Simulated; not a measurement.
## TaN (Fm-3m): optical mode 1 T1u, singlet against strain, fitted and tested on a withheld row

System: TaN (Fm-3m), 1 N and 1 Ta in the cell. From the study “TaN (Fm-3m) under uniaxial strain along [001]”.

Method: DFT LDA, scalar-relativistic, plane waves, PAW; PAW set soft_1. Settings shared by all rows: cutoff 420 eV, 16×16×16 k-mesh. These are harmonic frequencies at zero temperature: anharmonic shifts, linewidths and thermal expansion are left out. Spin-orbit coupling is left out, which can matter for the heavy elements here. The PAW files were made for PBE; the program adapts parts of them to the functional of the run, but their partial waves stay those of PBE, an approximation that was not tested in this session. Only the zone centre was solved, so an instability at another wavevector cannot show here.

Optical modes are counted from below at rest and tracked from member to member by their patterns, and modes that stay within 0.3 cm⁻¹ of each other stand once; labels, where given, are those at rest; the edges not held and the atoms are relaxed in each cell; all runs use 16×16×16 k points and Methfessel-Paxton smearing of 0.2 eV.

Computed values, one withheld:

| strain (%) | optical mode 1 T1u, singlet (cm⁻¹) |
| --- | --- |
| -4 | 582.7 |
| -3 | ? |
| -2 | 499.0 |
| -1 | 459.6 |
| 0 | 421.4 |
| 1 | 381.1 |
| 2 | 338.8 |
| 3 | 302.3 |
| 4 | 280.3 |

**Question.** Fit the rows given and predict the optical mode 1 T1u, singlet at strain = -3 %.

**Law.** A mode that keeps its pattern shifts smoothly with strain, linearly at first; a cubic holds the slope and its change. In symbols, ω = c0 + c1 x + c2 x² + c3 x³, x in %, with optical mode 1 T1u, singlet in cm⁻¹.

**Fit.** Least squares on 8 rows gives c0 = 418.383, c1 = -41.236, c2 = 0.71329 and c3 = 0.20259.

| strain (%) | computed | fit | computed − fit |
| --- | --- | --- | --- |
| -4 | 582.7 | 581.77 | 0.93 |
| -2 | 499.0 | 502.09 | -3.09 |
| -1 | 459.6 | 460.13 | -0.53 |
| 0 | 421.4 | 418.38 | 3.02 |
| 1 | 381.1 | 378.06 | 3.04 |
| 2 | 338.8 | 340.38 | -1.58 |
| 3 | 302.3 | 306.56 | -4.26 |
| 4 | 280.3 | 277.82 | 2.48 |

At zero strain the mode shifts by -41.2 cm⁻¹, or -9.86 %, for each percent of strain.

**Prediction.** At strain = -3 % the law predicts 543.04 cm⁻¹. The computed value is 541.0 cm⁻¹, 2.04 below the prediction (0.4 % of it). The row lies between fitted rows, so this is an interpolation. The miss is smaller than the rms residual of the fit, 2.64.

Measured cost of this study's runs, whether or not they are used above (LDA, TaN, 2 atoms, k-mesh 16×16×16, cutoff 420 eV), all on 4 threads of Arm Neoverse V1, shared host:

| run | runs | wall time |
| --- | --- | --- |
| cell relaxation | 10 | 3.3 to 10 s each |
| DFPT phonons | 9 | 8.4 to 21 s each |

[Hosts, paths, dates, database ids (printed as entryN), source tags and the programs' standing remarks are cut or masked in the printed files.]
